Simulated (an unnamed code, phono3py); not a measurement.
## NaCl: lattice thermal conductivity, full xx against temperature, fitted and tested on a withheld row

The database entry behind the starting cell differs from later determinations by our own check (an axis about 0.4 % short against later determinations), so it need not match the best structure at ambient conditions.

System: NaCl, 1 Na and 1 Cl in the cell, space group Fm-3m. Cell as run: a = 3.864, b = 3.864, c = 3.864 Å, angles 60.0, 60.0, 60.0°, 2 atoms. From the study “Heat carried by phonons in NaCl (Fm-3m)”.

Method: DFT LDA, scalar-relativistic, plane waves, PAW (unnamed code). Settings shared by all rows: cutoff 420 eV, 6×6×6 k-mesh, fixed occupations, third order supercell 3×3×3, pair cutoff 4.882 Å, distances inside cutoff 3, atoms in the supercell 54, q-mesh of the transport sums 19×19×19, isotopes natural, dipole term asked on, 6×6×6 q-mesh. The program's warnings: rigid motions undeclared and third order batch solves more supercells. A measured thermal conductivity near room temperature is 7.1 W/m/K (arXiv:1611.05714); the calculated 11.1 W/m/K differs by +57 %. The relaxed cell is 8 % smaller in volume than the database cell, which stiffens most phonons and usually raises κ; no run here tested that. Four-phonon, defect and boundary scattering, which are left out, would lower the calculated value; thermal expansion is left out too. The conductivities include the coherence part between close branches; the shares for grains, isotopes, branches and paths are of the relaxation-time populations alone.

Results; the value marked ? is withheld:

| temperature (K) | lattice thermal conductivity, full xx (W/m/K) |
| --- | --- |
| 100 | 31.27 |
| 150 | 21.28 |
| 200 | 16.26 |
| 300 | 11.13 |
| 400 | ? |
| 500 | 6.90 |
| 600 | 5.82 |
| 800 | 4.46 |

**Question.** Choose a law, fit it, and give the withheld lattice thermal conductivity, full xx (temperature = 400 K).

**Law.** When phonons scatter mainly on other phonons, their number grows with T and κ falls roughly as 1/T at high temperature, a straight line of ln κ against ln T. Only rows from 300 K up are used. In symbols, ln κ = c0 + c1 ln T, with lattice thermal conductivity, full xx in W/m/K.

**Fit.** Least squares on 4 rows: the means are 6.24998 for ln T and 1.89938 for ln κ; the sums about the means are Sxx = 0.510044 and Sxy = -0.475803. So c1 = Sxy/Sxx = -0.93287 and c0 = 1.89938 − c1 × 6.24998 = 7.7298.

| temperature (K) | ln T | ln κ | computed | fit | computed − fit |
| --- | --- | --- | --- | --- | --- |
| 300 | 5.7038 | 2.4096 | 11.13 | 11.122 | 0.008 |
| 500 | 6.2146 | 1.9315 | 6.90 | 6.906 | -0.006 |
| 600 | 6.3969 | 1.7613 | 5.82 | 5.826 | -0.006 |
| 800 | 6.6846 | 1.4951 | 4.46 | 4.455 | 0.005 |

The exponent is c1 = -0.933, against −1 for the simple law.

**Prediction.** At temperature = 400 K, ln T = 5.9915, the fit gives ln κ = 2.1405, so the law predicts 8.504 W/m/K. The computed value is 8.50 W/m/K, within one unit of its last digit of the prediction. The row lies between fitted rows, so this is an interpolation.

The run (unnamed code, finite-displacement phonons and thermal conductivity, LDA, NaCl, 2 atoms in the unit cell, k-mesh 6×6×6, cutoff 420 eV, q-mesh 6×6×6, third-order supercell 3×3×3, dense mesh 19×19×19) took 39 min on 8 threads of Arm Neoverse N1, shared host.

[Hosts, paths, dates, database ids (printed as entryN), source tags and the programs' standing remarks are cut or masked in the printed files.]

[A step with changed settings may run another functional than the one named; its input shows which.]
